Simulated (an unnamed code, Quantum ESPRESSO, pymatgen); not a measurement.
# TiO2 (Anatase): a ladder of relaxations against experiment

The experiment: a structure determination of TiO2 (Anatase) (doi:10.1524/zkri.1972.136.3-4.273, 1972; from the Crystallography Open Database) gives coordinates of symmetry I4_1/amd and, in the standard setting, a = 3.7842 Å, c = 9.5146 Å, at 298.15 K. Of 3 other database entries left by a screen for date, conditions and known doubts (one for each paper, copies merged, outliers from papers on other subjects dropped), 3 agree within 0.3 % on the edges; their volumes differ by 0.0 to +0.1 %. The database also has entries of this formula in P4_2/mnm, Pbca and Pbcn, which weren't examined. The runs start from another database entry of the same phase, one of these (a = 3.7850 Å, c = 9.5196 Å). The calculations give a static lattice, without the thermal and zero-point expansion that the measured cell holds, so a cell somewhat smaller than measured can be the better one. How near does each level of theory come, and at what cost?

Calculated with the unnamed code; plane-wave DFT, scalar-relativistic, without spin-orbit coupling; levels PBE, LDA, PBEsol, r2SCAN, PBE-D3(BJ), PBE-D4 and r2SCAN+rVV10, program as each step says.

This is a report of a sequence of runs, with most program output left out.

### 1. The starting structure

The structure is tetragonal, space group I4_1/amd (No. 141). The conventional cell has a = 3.785 Å, b = 3.785 Å, c = 9.520 Å, α = 90.00°, β = 90.00°, γ = 90.00°. Ti has 6 O at 1.93 to 2.00 Å nearest. Nearest to O lie 3 Ti at 1.93 to 2.00 Å. Farther neighbours and most contacts between anions are not listed.

### 2. PBE, the base run

The work starts with PBE at the base settings of this series. The cutoff is 420 eV.

The input, input.yaml:

```yaml
crystal:
  lattice:
    - [-1.8925, 1.8925, 4.7598]
    - [1.8925, -1.8925, 4.7598]
    - [1.8925, 1.8925, -4.7598]
  atoms:
    - { symbol: Ti, position: [0.0, 0.0, 0.0] }
    - { symbol: Ti, position: [0.75, 0.25, 0.5] }
    - { symbol: O, position: [0.21017, 0.21017, 0.0] }
    - { symbol: O, position: [0.96017, 0.46017, 0.5] }
    - { symbol: O, position: [0.53983, 0.03983, 0.5] }
    - { symbol: O, position: [0.78983, 0.78983, 0.0] }
kpoints:
  mp_grid: { grid: [10, 10, 10] }
scf:
  occupations: { method: fermi_dirac, width: 0.05 }
hamiltonian:
  xc: pbe
  pseudopotentials: { kind: paw, paw: { folder: soft_1 } }
relax:
  f_tol: 0.01
  max_steps: 60
  cell: { stress_tol: 0.02 }
output:
  forces: true
  stress: true
  write_density: true
  write_potential: true
  elf: true
  volumetric_format: npy
```

On the command line:

```console
$ dft run input.yaml --threads 4 --pin off --max-ram 10240MiB --backend cpu --events-out ev --progress --plain --runs-dir out
```

It took 36 s on 4 threads of Arm Neoverse V1, shared host; peak memory 0.52 GiB.

Step by step:

| step | energy less that of the first step (eV) | largest force component (eV/Å) | pressure (GPa) | volume (Å³) |
| --- | --- | --- | --- | --- |
| 1 | 0.0000 | 0.2025 | 3.94 | 68.19 |
| 2 | -0.0225 | 0.1249 | 1.11 | 69.30 |
| 3 | -0.0265 | 0.0020 | -0.09 | 69.95 |
| 4 | -0.0266 | 0.0012 | -0.01 | 69.93 |
| 5 | -0.0266 | 0.0006 | 0.00 | 69.93 |
| 6* | -0.0318 | 0.0016 | 0.14 | 69.93 |
| 7 | -0.0317 | 0.0005 | 0.01 | 70.00 |
| 8* | -0.0319 | 0.0006 | 0.01 | 70.00 |
| 9 | -0.0319 | 0.0000 | 0.00 | 70.00 |
| 10* | -0.0319 | 0.0000 | 0.00 | 70.00 |

Relaxation steps marked * repeat the geometry before them on a plane-wave basis chosen anew for their cell, so energy and pressure can jump there.

The run keeps the 16 symmetry operations that it works with, so distortions that break them were not tested.

| conventional cell, symmetrised | before | after | change |
| --- | --- | --- | --- |
| a (Å) | 3.785 | 3.798 | +0.4 % |
| b (Å) | 3.785 | 3.798 | +0.4 % |
| c (Å) | 9.520 | 9.704 | +1.9 % |
| volume (Å³/atom) | 11.36 | 11.67 | +2.7 % |

The atoms that moved most (Å, as changes of fractional coordinates times the final cell):

| atom | dx | dy | dz | length |
| --- | --- | --- | --- | --- |
| O5 | 0.000 | 0.000 | 0.037 | 0.037 |
| O3 | 0.000 | 0.000 | -0.037 | 0.037 |
| O6 | 0.000 | 0.000 | 0.037 | 0.037 |
| O4 | 0.000 | 0.000 | -0.037 | 0.037 |

Final coordinates:

```
Ti O
1.0
    -1.89921    1.89921    4.85191
     1.89921   -1.89921    4.85191
     1.89921    1.89921   -4.85191
Ti O
2 4
Direct
  0.00000 0.00000 0.00000
  0.75000 0.25000 0.50000
  0.20640 0.20640 0.00000
  0.95640 0.45640 0.50000
  0.54360 0.04360 0.50000
  0.79360 0.79360 0.00000
```

Conventional cell: a = 3.7984 Å (+0.38 %), c = 9.7038 Å (+1.99 %); volume 11.667 Å³ an atom.

PBE: volume error +2.8 %.

Electrostatic potential energy in the ac plane of the conventional cell at fractional y = 0.000, with atoms of Ti and O within 0.2 Å of it. With pseudopotentials it is smooth inside the atoms' cores, unlike the true potential.

Ten even steps from '0' (-36 eV) to '9' (14 eV), each cell a mean:
```
00256200147310
23577310158642
67888755688887
24788655678863
01475210136620
02563000015731
67873100015887
99986422357899
99998876788999
99999632479999
99997200149999
99998410269999
99999976899999
99999999999999
99999999999999
99999999999999
99999999999999
35899999999974
01599999999830
02599999999841
56899999999975
56789999998875
01368999998521
00157643577300
```
Columns run along a (3.8 Å; values clipped at the 3rd and 97th percentile), rows up along c (9.7 Å), edges of the conventional cell, whose origin can differ from the input's. Atoms in or near the plane, at fractional coordinates: Ti at (0.00, 0.00), Ti at (0.50, 0.75), O at (0.00, 0.21), O at (0.50, 0.96), O at (0.50, 0.54), O at (0.00, 0.79).

ELF in the ac plane of the conventional cell at fractional y = 0.000, with atoms of Ti and O within 0.2 Å of it. It is the smooth field of the valence electrons, not physical close to the nuclei.

Ten even steps from '_' (0.01) to '@' (0.80), each cell a mean:
```
%%%%**::##@@##++%%@@==--##%%
**++::::##@@%%##%%@@++..--++
++==::..==**%%%%##++::::--++
@@@@##--..::====--....++%%@@
++%%@@++::++##%%##--::##@@##
##@@@@====%%%%##%%##--**@@%%
@@@@**::==%%@@%%%%##::--%%@@
++==::__..==****++--__..--++
..____..--==++++++==::..____
____..++%%@@@@@@@@@@##--____
____::##@@@@##++%%@@%%++..__
____..**@@@@%%##@@@@%%==____
______--**%%@@@@@@%%++..____
________::==++++++--..______
____________________________
::::..__________________..::
####++::____________..==**##
@@@@@@**::________..==%%@@@@
++%%@@%%==..______::**@@@@##
##@@@@%%==..______::**@@@@%%
%%%%##++::________..--**%%%%
==--::..__..::::..____..--==
%%##==..::++##%%##==..::**%%
##@@%%::==@@@@@@@@%%::++%%%%
```
Columns run along a (3.8 Å), rows up along c (9.7 Å), edges of the conventional cell, whose origin can differ from the input's. Atoms in or near the plane, at fractional coordinates: Ti at (0.00, 0.00), Ti at (0.50, 0.75), O at (0.00, 0.21), O at (0.50, 0.96), O at (0.50, 0.54), O at (0.00, 0.79).

### 3. LDA

The local density approximation comes next; it usually gives cells that are too small.

Changes to input.yaml since step 2:

```diff
@@ -17,4 +17,4 @@
 hamiltonian:
-  xc: pbe
-  pseudopotentials: { kind: paw, paw: { folder: soft_1 } }
+  xc: lda
+  pseudopotentials: { kind: paw, paw: { folder: soft_1 }, xc_functional: pbe }
 relax:
@@ -26,5 +26 @@
   stress: true
-  write_density: true
-  write_potential: true
-  elf: true
-  volumetric_format: npy
```

The job ended after 24 s (4 threads; peak memory 0.47 GiB).

The PAW files were generated with PBE; the program regenerates their frozen core and local potential for this functional.

Conventional cell: a = 3.7399 Å (-1.17 %), c = 9.4587 Å (-0.59 %); volume 11.025 Å³ an atom.

LDA: volume error -2.9 %, against +2.8 % for PBE; the edges move by 2.53 % at most.

### 4. PBEsol

PBEsol weakens the gradient correction of PBE to suit densely packed solids, so it should fall between LDA and PBE.

Changes to input.yaml since step 3:

```diff
@@ -17,3 +17,3 @@
 hamiltonian:
-  xc: lda
+  xc: pbesol
   pseudopotentials: { kind: paw, paw: { folder: soft_1 }, xc_functional: pbe }
```

Wall time 22 s (4 threads); peak memory 0.48 GiB.

Conventional cell: a = 3.7697 Å (-0.38 %), c = 9.5555 Å (+0.43 %); volume 11.316 Å³ an atom.

PBEsol: volume error -0.3 %, against +2.8 % for PBE; the edges move by 1.53 % at most.

### 5. r2SCAN

One rung up, r2SCAN tells covalent, metallic and weak bonds apart. The cutoff is 500 eV.

Changes to input.yaml since step 4:

```diff
@@ -17,4 +17,4 @@
 hamiltonian:
-  xc: pbesol
-  pseudopotentials: { kind: paw, paw: { folder: soft_1 }, xc_functional: pbe }
+  xc: r2scan
+  pseudopotentials: { kind: paw, paw: { folder: soft_1 } }
 relax:
```

Wall time 42 s (4 threads); peak memory 0.69 GiB; 2.7 min of CPU time.

The PAW files were generated with PBE; the program regenerates their frozen core for this functional.

Conventional cell: a = 3.7780 Å (-0.16 %), c = 9.5888 Å (+0.78 %); volume 11.405 Å³ an atom.

r2SCAN: volume error +0.5 %, against +2.8 % for PBE; the edges move by 1.19 % at most.

### 6. PBEsol (QE, GBRV)

Another program, Quantum ESPRESSO, with other potentials tests how much of the PBEsol result belongs to the implementation.

The input, pw.in:

```
&control
  calculation = 'vc-relax'
  pseudo_dir = './'
  outdir = './tmp'
  disk_io = 'none'
  tstress = .true.
  tprnfor = .true.
  forc_conv_thr = 3.89e-04
  etot_conv_thr = 1.0e-4
  nstep = 60
/
&system
  ibrav = 0
  nat = 6
  ntyp = 2
  ecutwfc = 40
  ecutrho = 240
  occupations = 'smearing'
  smearing = 'fd'
  degauss = 0.00367
/
&electrons
  conv_thr = 3.0e-08
  mixing_beta = 0.4
  electron_maxstep = 120
/
&ions
/
&cell
  press_conv_thr = 0.15
/
ATOMIC_SPECIES
  Ti 47.867 ti_pbesol_v1.4.uspp.F.UPF
  O 15.999 o_pbesol_v1.2.uspp.F.UPF
CELL_PARAMETERS angstrom
  -1.89250000 1.89250000 4.75980000
  1.89250000 -1.89250000 4.75980000
  1.89250000 1.89250000 -4.75980000
ATOMIC_POSITIONS crystal
  Ti 0.00000000 0.00000000 0.00000000
  Ti 0.75000000 0.25000000 0.50000000
  O 0.21017000 0.21017000 0.00000000
  O 0.96017000 0.46017000 0.50000000
  O 0.53983000 0.03983000 0.50000000
  O 0.78983000 0.78983000 0.00000000
K_POINTS automatic
  10 10 10 0 0 0
```

On the command line:

```console
$ OMP_NUM_THREADS=1 mpirun -n 4 pw.x -nk 4 -in pw.in > pw.x.log
```

Conventional cell: a = 3.7729 Å (-0.30 %), c = 9.5518 Å (+0.39 %); volume 11.330 Å³ an atom.

PBEsol (QE, GBRV): volume error -0.2 %, against -0.3 % for PBEsol; the edges move by 0.08 % at most.

### 7. PBE-D3(BJ)

Semilocal functionals miss long-range dispersion, so an attractive term is added, which should shrink the cell.

Changes to input.yaml since step 5:

```diff
@@ -17,4 +17,5 @@
 hamiltonian:
-  xc: r2scan
+  xc: pbe
   pseudopotentials: { kind: paw, paw: { folder: soft_1 } }
+  dispersion: d3bj
 relax:
```

On the command line:

```console
$ dft run input.yaml --threads 4 --pin off --max-ram 10240MiB --backend cpu --events-out ev --progress --plain --runs-dir out
```

Wall time 21 s (4 threads); peak memory 0.48 GiB; 79 s of CPU time.

Conventional cell: a = 3.7869 Å (+0.07 %), c = 9.5756 Å (+0.64 %); volume 11.443 Å³ an atom.

PBE-D3(BJ): volume error +0.8 %, against +2.8 % for PBE; the edges move by 1.32 % at most.

### 8. PBE-D4

A dispersion term is added to PBE, to see how much it pulls the cell in. D4 scales its coefficients with the atomic charges, which D3 doesn't.

Changes to input.yaml since step 7:

```diff
@@ -19,3 +19,3 @@
   pseudopotentials: { kind: paw, paw: { folder: soft_1 } }
-  dispersion: d3bj
+  dispersion: d4
 relax:
```

Elapsed: 22 s, on 4 threads; peak memory 0.49 GiB.

Conventional cell: a = 3.7824 Å (-0.05 %), c = 9.6059 Å (+0.96 %); volume 11.452 Å³ an atom.

PBE-D4: volume error +0.9 %, against +2.8 % for PBE; the edges move by 1.01 % at most.

### 9. r2SCAN+rVV10

A dispersion term is added to r2SCAN, to see how much it pulls the cell in. rVV10 is a nonlocal functional of the density, not a sum over atom pairs. The cutoff is 500 eV.

Changes to input.yaml since step 8:

```diff
@@ -17,5 +17,5 @@
 hamiltonian:
-  xc: pbe
+  xc: r2scan
   pseudopotentials: { kind: paw, paw: { folder: soft_1 } }
-  dispersion: d4
+  dispersion: rvv10
 relax:
```

Run time: 39 s. Hardware: 4 threads; peak memory 0.73 GiB; 2.5 min of CPU time.

Conventional cell: a = 3.7755 Å (-0.23 %), c = 9.5357 Å (+0.22 %); volume 11.327 Å³ an atom.

r2SCAN+rVV10: volume error -0.2 %, against +0.5 % for r2SCAN; the edges move by 0.55 % at most.

### 10. All runs together

| run | Δa (%) | Δc (%) | c/a | ΔV (%) | largest atom shift from the start (Å) | wall time |
| --- | --- | --- | --- | --- | --- | --- |
| PBE | +0.38 | +1.99 | 2.5547 | +2.8 | 0.037 | 36 s |
| LDA | -1.17 | -0.59 | 2.5292 | -2.9 | 0.021 | 24 s |
| PBEsol | -0.38 | +0.43 | 2.5348 | -0.3 | 0.026 | 22 s |
| r2SCAN | -0.16 | +0.78 | 2.5380 | +0.5 | 0.028 | 42 s |
| PBEsol (QE, GBRV) | -0.30 | +0.39 | 2.5317 | -0.2 | 0.024 | – |
| PBE-D3(BJ) | +0.07 | +0.64 | 2.5286 | +0.8 | 0.020 | 21 s |
| PBE-D4 | -0.05 | +0.96 | 2.5396 | +0.9 | 0.026 | 22 s |
| r2SCAN+rVV10 | -0.23 | +0.22 | 2.5257 | -0.2 | 0.021 | 39 s |

The measured c/a is 2.5143. Shifts are changes of fractional coordinates times the final cell. The unnamed code times are on 4 threads of Arm Neoverse V1, shared host.

### 11. Summary of results

| Property | Result |
| --- | --- |
| measured volume | 11.354 Å³ an atom |
| range over the levels shown, base settings | -2.9 to +2.8 % |
| a, r2SCAN+rVV10 | 3.7755 Å (measured 3.7842 Å) |
| c, r2SCAN+rVV10 | 9.5357 Å (measured 9.5146 Å) |

In words: Among the levels shown here at base settings, second runs of a level in another program or with other potentials apart, nearest the measured volume is r2SCAN+rVV10 (-0.2 %) and furthest LDA (-2.9 %). Thermal and zero-point motion add to the measured volume, from a few tenths of a percent in stiff or open networks to a few percent in soft salts, soft metals and crystals of the lightest elements, and a static lattice lacks it, so the fair target lies somewhat below the measured value, by an amount that wasn't calculated. The order among levels that lie close together is therefore not settled, and convergence was looked at for the base level at most. LDA and PBE bracket the measured volume, as they mostly do. Dispersion changes the volume by -2.0 points in PBE-D3(BJ), -1.9 points in PBE-D4 and -0.7 points in r2SCAN+rVV10. PBEsol (QE, GBRV) lands +0.1 points from the PBEsol run in the unnamed code; its own cutoff and mesh weren't tested. Among the unnamed-code levels shown, wall times run from 21 s (PBE-D3(BJ)) to 42 s (r2SCAN); they depend on the number of relaxation steps and on a shared host as well as on the functional. The series held 16 more runs that this account leaves out, of which 6 used unsound settings on purpose. A further level at base settings is among them, so «nearest», «furthest» and the ranges hold for the levels shown alone.

[Logs are printed without paths, hosts, clocks, repeated set-up lines and the standing remarks that a program may print on its own settings, such as how far it seeks lower states.]

[Hosts, paths, dates, database ids (printed as entryN), source tags and the programs' standing remarks are cut or masked in the printed files.]

[Quantum ESPRESSO's closing line is left out.]

[This study's Quantum ESPRESSO runs used version 7.5.]
